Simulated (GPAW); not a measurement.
# Cost against accuracy in the optics of TaN

Aim: to see which settings the spectrum of TaN depends on, and what each costs.

Main program and level: GPAW 26.7.0; DFT, PBE, plane-wave PAW (GPAW data sets), scalar-relativistic, RPA, optical limit.

### 1. Starting point

Symmetry: P6_3/mmc, No. 194, hexagonal system. Conventional cell: a = 3.048 Å, b = 3.048 Å, c = 4.918 Å, α = 90.00°, β = 90.00°, γ = 120.00°. Nearest to Ta lie 6 N at 2.15 Å. Nearest to N lie 6 Ta at 2.15 Å. Farther neighbours and most contacts between anions are not listed.

### 2. Ground state

The self-consistent density comes first; it also tells whether there is a gap, which decides the occupations and the need for a Drude term.

This step: DFT, PBE, plane-wave PAW (GPAW data sets), scalar-relativistic, ground state (GPAW 26.7.0).

Contents of gs.py:

```python
from ase import Atoms
from ase.dft.bandgap import bandgap
from gpaw import GPAW, PW, FermiDirac

atoms = Atoms(['Ta', 'Ta', 'N', 'N'],
              cell=[[3.047999999980, 0.000000000000, 0.000000000000],
                    [-1.523999999990, 2.639645430718, 0.000000000000],
                    [0.000000000000, 0.000000000000, 4.918000000000]],
              scaled_positions=[[0.000000000000, 0.000000000000, 0.500000000000],
                                [0.000000000000, 0.000000000000, 0.000000000000],
                                [0.666666666667, 0.333333333333, 0.750000000000],
                                [0.333333333333, 0.666666666667, 0.250000000000]],
              pbc=[True, True, True])
atoms.calc = GPAW(mode=PW(500), xc='PBE', kpts={'size': (8, 8, 5), 'gamma': True},
                  occupations=FermiDirac(0.05), maxiter=150, txt='gs.txt')
print('energy (eV)', atoms.get_potential_energy())
print('Fermi level (eV)', atoms.calc.get_fermi_level())
print('valence electrons', atoms.calc.get_number_of_electrons())
print('gap (eV)', bandgap(atoms.calc, output=None)[0])
print('direct gap (eV)', bandgap(atoms.calc, direct=True, output=None)[0])
atoms.calc.write('gs.gpw')
```

On the command line:

```bash
$ OMP_NUM_THREADS=1 python gs.py
```

Numbers of over 12 decimals in the logs are rounded to 6 here.

The program printed:

```text
__  _  _
 | _ |_)|_||  |
 |__||  | ||/\| - 26.7.0

Versions:
  Python: 3.12.14
  ASE:    3.29.0
  Numpy:  2.5.5
  Scipy:  1.18.1
  Libxc:  7.0.0

Input parameters:
  mode=PW(ecut=500.0),
  kpts=MonkhorstPack(size=(8, 8, 5), gamma=True),
  maxiter=150,
  occupations=Occupations(name='fermi-dirac', width=0.05, fixmagmom=False),
  xc=XC(name='PBE')

Diagonalizing LCAO Hamiltonian
Converting LCAO to pw mode

            N

[...]
| band index |      eig [eV] | occ [0-2] |
|          0 |       -52.372 |     2.000 |
|        ... |               |           |
|         13 |        11.139 |     2.000 |
|         14 |        12.709 |     2.000 |
[...]
|         24 |        21.369 |     0.000 |
|         25 |        23.102 |     0.000 |

No gap
No difference between direct/indirect transitions

--- standard output ---
energy (eV) -36.420609
Fermi level (eV) 16.396643
valence electrons 36.0
gap (eV) 0.0
direct gap (eV) 0.0
[key lines of the parts left out:]
Converged in 10 steps
Free energy:     -36.429204
dipole moment: (-10.871296, -18.829637, -17.541024)  # |e|*Ang
```

Wall time 14 s (1 thread of Intel Xeon Platinum 8375C at 2.90GHz (Ice Lake), shared host); peak memory 0.16 GiB.

Read-outs, printed or worked out from the files:

```
energy       : -36.42 eV
Fermi energy : 16.40 eV
electrons    : 36
```

There are states at the Fermi level within the smearing, so the occupations stay smeared and the carriers get a Drude term.

### 3. Bands for the response

The response needs many more empty bands than the density does.

This step: DFT, PBE, plane-wave PAW (GPAW data sets), scalar-relativistic, bands at fixed density (GPAW 26.7.0).

Contents of nscf.py:

```python
from ase.dft.bandgap import bandgap
from gpaw import GPAW, FermiDirac

calc = GPAW('gs.gpw').fixed_density(kpts={'size': (12, 12, 12), 'gamma': True}, nbands=45, convergence={'bands': 39},
                                    occupations=FermiDirac(0.05), txt='nscf.txt')
print('gap (eV)', bandgap(calc, output=None)[0])
print('direct gap (eV)', bandgap(calc, direct=True, output=None)[0])
print('top band over the Fermi level (eV)', min(calc.get_eigenvalues(kpt=k)[38] for k in range(len(calc.get_ibz_k_points()))) - calc.get_fermi_level())
calc.write('full.gpw', mode='all')
```

On the command line:

```bash
$ OMP_NUM_THREADS=1 python nscf.py
```

The program printed:

```text
Diagonalizing LCAO Hamiltonian
Converting LCAO to pw mode
convergence criteria:
- Maximum integral of absolute [eigenst]ate change: 4e-08 eV^2 / valence electron
maximum number of iterations: 150

SCF iterations
|iter     |      energy | eigst |  dens |
|iter:   1||             | +2.67 |       |
|iter:   2||             | +1.55 |       |
|iter:   3||             | +0.58 |       |
[...]
|iter:  11||             | -5.86 |       |
|iter:  12||             | -6.72 |       |
|iter:  13||             | -7.42c|       |
SCF steps: 13
  __  _  _
 | _ |_)|_||  |
 |__||  | ||/\| - 26.7.0

Versions:
  Python: 3.12.14
  ASE:    3.29.0
  Numpy:  2.5.5
  Scipy:  1.18.1
  Libxc:  7.0.0

Input parameters:
  mode=PW(ecut=500.0),
  convergence={'bands': 39},
  gpts=array([16, 16, 27]),
  kpts=MonkhorstPack(size=(12, 12, 12), gamma=True),
  maxiter=150,
  nbands=45,
  occupations=Occupations(name='fermi-dirac', width=0.05, fixmagmom=False),
  parallel={},
  xc=XC(name='PBE')

--- standard output ---
gap (eV) 0.0
direct gap (eV) 0.0
top band over the Fermi level (eV) 24.669065
```

Run time: 2 min. Hardware: 1 thread; peak memory 0.35 GiB.

### 4. Dielectric function, RPA

Local fields let the induced charge screen the field inside the cell, which as a rule lowers ε, most along directions where the density is uneven.

This step: DFT, PBE, plane-wave PAW (GPAW data sets), scalar-relativistic, RPA, optical limit (GPAW 26.7.0).

Contents of df.py:

```python
from gpaw.response.df import DielectricFunction

df = DielectricFunction('full.gpw', frequencies={'type': 'nonlinear', 'domega0': 0.03, 'omega2': 8},
                        ecut=30,
                        eta=0.2,
                        nbands=39,
                        rate=0.03,
                        txt='df.txt')
for direction in ['x', 'z']:
    df.get_dielectric_function(xc='RPA', direction=direction, filename=f'df_{direction}.csv')
```

On the command line:

```bash
$ OMP_NUM_THREADS=1 python df.py
```

The program printed:

```text
Using integrator: PointIntegrator
NonLinearFrequencyDescriptor(from 0.000 to 97.120 eV, 538 points)
Nonperiodic BCs:  [False False False]
Using integrator: PointIntegrator
NonLinearFrequencyDescriptor(from 0.000 to 97.120 eV, 538 points)
Nonperiodic BCs:  [False False False]
Using integrator: PointIntegrator

Calculating chi0 body with:
    Ground state adapter containing:
    Number of spins: 1
    Number of kpoints: 1728
    Number of irreducible kpoints: 193
    Number of completely occupied states: 16
    Number of partially occupied states: 22

[...]
Integral kind: spectral function wings

Calculating drude chi0 with:
    Number of frequency points:538
    Plasma frequency decay rate: 0.03 eV

    Ground state adapter containing:
    Number of spins: 1
    Number of kpoints: 1728
    Number of irreducible kpoints: 193
    Number of completely occupied states: 16
    Number of partially occupied states: 22

Symmetries of q_c:
    Direct symmetries (Uq -> q): 12
    Indirect symmetries (TUq -> q): 0
In total 12 allowed symmetries.

193 groups of equivalent kpoints. 88.831019% reduction.

Integral kind: intraband
Plasma frequency:
[[5.18-0.j 0.  +0.j 0.  +0.j]
 [0.  +0.j 5.18-0.j 0.  +0.j]
 [0.  +0.j 0.  +0.j 8.69+0.j]]
```

Run time: 27 s. Hardware: 1 thread; peak memory 0.25 GiB.

Sum at mesh points, not converged in k. The Im ε by photon energy; read off at these points:

```
photon energy (eV)  E ∥ x  E ∥ z
               1.0   46.6   41.6
               2.0   14.3   20.2
               3.0   8.48   13.4
               4.0   5.52   9.47
               5.0   5.33   6.45
               6.0   5.05   6.02
               7.0   4.91   5.28
               8.0   5.06   6.58
               9.0   7.44   6.99
               9.5   9.03   7.56
              10.0   7.68   7.75
              11.0   6.70   5.77
              12.0   5.20   3.81
              13.0   3.03   2.79
              14.0   2.06   1.95
              15.0   1.35   1.36
              16.0   1.12   1.63
              17.0   1.52   1.78
              18.0   1.44   1.94
              19.0   1.33   1.18
```

The Im ε (E ∥ x) has a distinct peak at 9.55 eV. 

### 5. Tetrahedron sum

Another way to do the sum over the zone.

Changes to df.py since step 4:

```diff
@@ -6,5 +6,6 @@
                         nbands=39,
+                        integrationmode='tetrahedron integration',
                         rate=0.03,
                         txt='df.txt')
-for direction in ['x', 'z']:
+for direction in ['x']:
     df.get_dielectric_function(xc='RPA', direction=direction, filename=f'df_{direction}.csv')
```

On the command line:

```bash
$ OMP_NUM_THREADS=1 python df.py
```

The program printed:

```text
Using integrator: TetrahedronIntegrator
NonLinearFrequencyDescriptor(from 0.000 to 97.120 eV, 538 points)
Nonperiodic BCs:  [False False False]
Using integrator: TetrahedronIntegrator
NonLinearFrequencyDescriptor(from 0.000 to 97.120 eV, 538 points)
Nonperiodic BCs:  [False False False]
Using integrator: TetrahedronIntegrator

Calculating chi0 body with:
    Ground state adapter containing:
    Number of spins: 1
    Number of kpoints: 1728
    Number of irreducible kpoints: 193
    Number of completely occupied states: 16
    Number of partially occupied states: 22

[...]
In total 12 allowed symmetries.

193 groups of equivalent kpoints. 88.831019% reduction.

Calculating drude chi0 with:
    Number of frequency points:538
    Plasma frequency decay rate: 0.03 eV

    Ground state adapter containing:
    Number of spins: 1
    Number of kpoints: 1728
    Number of irreducible kpoints: 193
    Number of completely occupied states: 16
    Number of partially occupied states: 22

Symmetries of q_c:
    Direct symmetries (Uq -> q): 12
    Indirect symmetries (TUq -> q): 0
In total 12 allowed symmetries.

193 groups of equivalent kpoints. 88.831019% reduction.

Plasma frequency:
[[4.98+0.j 0.  +0.j 0.  +0.j]
 [0.  +0.j 4.98+0.j 0.  -0.j]
 [0.  +0.j 0.  +0.j 7.62+0.j]]
```

Wall time 38 s (1 thread); peak memory 0.26 GiB.

The tetrahedron sum gives smoother curves; where it departs from the point sum, at least one of the two isn't converged on this mesh.

The runs together. Im ε against photon energy; read off at these points:

```
photon energy (eV)  base run  tetrahedron sum
               0.5      52.8             68.5
               1.0      46.6             62.4
               1.5      23.1             31.4
               2.0      14.3             16.3
               2.5      11.2             11.3
               3.0      8.48             8.06
               3.5      6.80             6.56
               4.0      5.52             5.70
               4.5      5.27             5.42
               5.0      5.33             5.38
               5.5      4.79             5.09
               6.0      5.05             4.97
               6.5      4.76             5.00
               7.0      4.91             4.97
               7.5      4.94             4.86
               8.0      5.06             5.44
               8.5      6.77             6.63
               9.0      7.44             7.42
               9.5      9.03             9.01
              10.0      7.68             7.72
              10.5      7.80             7.38
              11.0      6.70             6.42
              11.5      5.84             5.72
              12.0      5.20             5.09
              12.5      3.89             4.09
              13.0      3.03             3.13
              13.5      2.54             2.56
              14.0      2.06             2.06
              14.5      1.58             1.62
              15.0      1.35             1.33
              15.5      1.25             1.21
              16.0      1.12             1.11
              16.5      1.19             1.17
              17.0      1.52             1.41
              17.5      1.63             1.65
              18.0      1.44             1.47
              18.5      1.33             1.31
              19.0      1.33             1.25
              19.5      1.26             1.22
```

### 6. Local-field cutoff, 130 eV

Local fields come from the short-wavelength part of the response; the cutoff sets how many plane waves describe it.

Contents of df.py:

```python
from gpaw.response.df import DielectricFunction

df = DielectricFunction('full.gpw', frequencies={'type': 'nonlinear', 'domega0': 0.03, 'omega2': 8},
                        ecut=130,
                        eta=0.2,
                        nbands=39,
                        rate=0.03,
                        txt='df.txt')
for direction in ['z']:
    df.get_dielectric_function(xc='RPA', direction=direction, filename=f'df_{direction}.csv')
```

On the command line:

```bash
$ OMP_NUM_THREADS=1 python df.py
```

The program printed:

```text
Using integrator: PointIntegrator
NonLinearFrequencyDescriptor(from 0.000 to 97.120 eV, 538 points)
Nonperiodic BCs:  [False False False]
Using integrator: PointIntegrator
NonLinearFrequencyDescriptor(from 0.000 to 97.120 eV, 538 points)
Nonperiodic BCs:  [False False False]
Using integrator: PointIntegrator

Calculating chi0 body with:
    Ground state adapter containing:
    Number of spins: 1
    Number of kpoints: 1728
    Number of irreducible kpoints: 193
    Number of completely occupied states: 16
    Number of partially occupied states: 22

[...]
Integral kind: spectral function wings

Calculating drude chi0 with:
    Number of frequency points:538
    Plasma frequency decay rate: 0.03 eV

    Ground state adapter containing:
    Number of spins: 1
    Number of kpoints: 1728
    Number of irreducible kpoints: 193
    Number of completely occupied states: 16
    Number of partially occupied states: 22

Symmetries of q_c:
    Direct symmetries (Uq -> q): 12
    Indirect symmetries (TUq -> q): 0
In total 12 allowed symmetries.

193 groups of equivalent kpoints. 88.831019% reduction.

Integral kind: intraband
Plasma frequency:
[[5.18-0.j 0.  +0.j 0.  +0.j]
 [0.  +0.j 5.18-0.j 0.  +0.j]
 [0.  +0.j 0.  +0.j 8.69+0.j]]
```

Wall time 33 s (1 thread); peak memory 0.69 GiB.

The runs together. Im ε against photon energy; read off at these points:

```
photon energy (eV)  base run  local-field cutoff, 130 eV
               0.5      91.5                        91.4
               1.0      41.6                        41.5
               1.5      32.1                        32.0
               2.0      20.2                        20.2
               2.5      15.3                        15.2
               3.0      13.4                        13.4
               3.5      9.07                        9.04
               4.0      9.47                        9.41
               4.5      9.09                        9.03
               5.0      6.45                        6.39
               5.5      5.80                        5.69
               6.0      6.02                        5.88
               6.5      6.17                        6.02
               7.0      5.28                        5.11
               7.5      5.49                        5.26
               8.0      6.58                        6.21
               8.5      6.84                        6.35
               9.0      6.99                        6.41
               9.5      7.56                        6.99
              10.0      7.75                        7.10
              10.5      7.17                        6.82
              11.0      5.77                        5.87
              11.5      5.12                        5.34
              12.0      3.81                        4.07
              12.5      3.11                        3.37
              13.0      2.79                        2.93
              13.5      2.68                        2.83
              14.0      1.95                        2.08
              14.5      1.56                        1.67
              15.0      1.36                        1.42
              15.5      1.48                        1.49
              16.0      1.63                        1.57
              16.5      1.62                        1.55
              17.0      1.78                        1.68
              17.5      1.99                        1.88
              18.0      1.94                        1.84
              18.5      1.55                        1.47
              19.0      1.18                        1.11
              19.5      1.07                        1.00
```

The Im ε (base run) has a distinct peak at 10.0 eV. 

### 7. Broadening, 0.02 eV

The broadening is typed; it stands in for lifetimes and for the finite mesh, and it sets peak heights.

Contents of df.py:

```python
from gpaw.response.df import DielectricFunction

df = DielectricFunction('full.gpw', frequencies={'type': 'nonlinear', 'domega0': 0.03, 'omega2': 8},
                        ecut=30,
                        eta=0.02,
                        nbands=39,
                        rate=0.03,
                        txt='df.txt')
for direction in ['x']:
    df.get_dielectric_function(xc='RPA', direction=direction, filename=f'df_{direction}.csv')
```

On the command line:

```bash
$ OMP_NUM_THREADS=1 python df.py
```

The program printed:

```text
Using integrator: PointIntegrator
NonLinearFrequencyDescriptor(from 0.000 to 97.120 eV, 538 points)
Nonperiodic BCs:  [False False False]
Using integrator: PointIntegrator
NonLinearFrequencyDescriptor(from 0.000 to 97.120 eV, 538 points)
Nonperiodic BCs:  [False False False]
Using integrator: PointIntegrator

Calculating chi0 body with:
    Ground state adapter containing:
    Number of spins: 1
    Number of kpoints: 1728
    Number of irreducible kpoints: 193
    Number of completely occupied states: 16
    Number of partially occupied states: 22

[...]
Integral kind: spectral function wings

Calculating drude chi0 with:
    Number of frequency points:538
    Plasma frequency decay rate: 0.03 eV

    Ground state adapter containing:
    Number of spins: 1
    Number of kpoints: 1728
    Number of irreducible kpoints: 193
    Number of completely occupied states: 16
    Number of partially occupied states: 22

Symmetries of q_c:
    Direct symmetries (Uq -> q): 12
    Indirect symmetries (TUq -> q): 0
In total 12 allowed symmetries.

193 groups of equivalent kpoints. 88.831019% reduction.

Integral kind: intraband
Plasma frequency:
[[5.18-0.j 0.  +0.j 0.  +0.j]
 [0.  +0.j 5.18-0.j 0.  +0.j]
 [0.  +0.j 0.  +0.j 8.69+0.j]]
```

It took 26 s on 1 thread; peak memory 0.25 GiB.

The Im ε has structure finer than the step of the table below, so its rows give means over 0.5 eV, whole bins alone (the curve runs from 0.305 to 19.9 eV). Peaks (eV: height): broadening, 0.02 eV 0.52: 83.3, 0.65: 74.6, 0.78: 109, 0.91: 91.0, 1.18: 47.3.

The runs together. Table of Im ε by photon energy; means over each step:

```
photon energy (eV)  base run  broadening, 0.02 eV
               1.0      45.5                 61.0
               1.5      23.7                 22.4
               2.0      14.6                 14.1
               2.5      11.1                 10.4
               3.0      8.39                 8.34
               3.5      6.67                 6.29
               4.0      5.51                 4.99
               4.5      5.19                 5.04
               5.0      5.27                 5.46
               5.5      4.85                 4.65
               6.0      5.01                 5.18
               6.5      4.84                 4.67
               7.0      4.93                 4.85
               7.5      4.90                 4.77
               8.0      5.22                 4.75
               8.5      6.70                 7.32
               9.0      7.45                 7.38
               9.5      8.80                 10.3
              10.0      7.81                 7.50
              10.5      7.66                 8.34
              11.0      6.75                 6.96
              11.5      5.85                 5.89
              12.0      5.11                 5.44
              12.5      3.92                 3.84
              13.0      3.06                 2.84
              13.5      2.54                 2.46
              14.0      2.05                 1.97
              14.5      1.59                 1.40
              15.0      1.35                 1.20
              15.5      1.24                 1.17
              16.0      1.14                0.981
              16.5      1.21                 1.05
              17.0      1.50                 1.56
              17.5      1.60                 1.71
              18.0      1.45                 1.41
              18.5      1.34                 1.30
              19.0      1.31                 1.34
              19.5      1.27                 1.20
```

### 8. Outcome

What this shows: The carriers' damping of 0.03 eV is typed, not computed; it shapes the response at the lowest energies. Spin-orbit coupling is left out although heavy atoms are present. In this version of GPAW the matrix elements of the optical limit are incomplete, which can lower ε − 1 by up to a tenth where first-row anions or d states rule, and shift it by more in d metals. GPAW's carrier term has the form −ωp²/(ω + i·rate)², which damps like twice the rate and fails at low energy, so the curves leave the lowest energies out. In the base run the sum runs over mesh points 0.20 Å⁻¹ apart with no interpolation, so peaks are partly noise of the mesh, and the Drude plasma energy, a sum over the Fermi surface, isn't converged.

[Machine, clock and banner lines and Python warnings are left out of the logs.]

[Logs are printed without paths, hosts, clocks, repeated set-up lines and the standing remarks that a program may print on its own settings, such as how far it seeks lower states.]

[Hosts, paths, dates, database ids (printed as entryN), source tags and the programs' standing remarks are cut or masked in the printed files.]
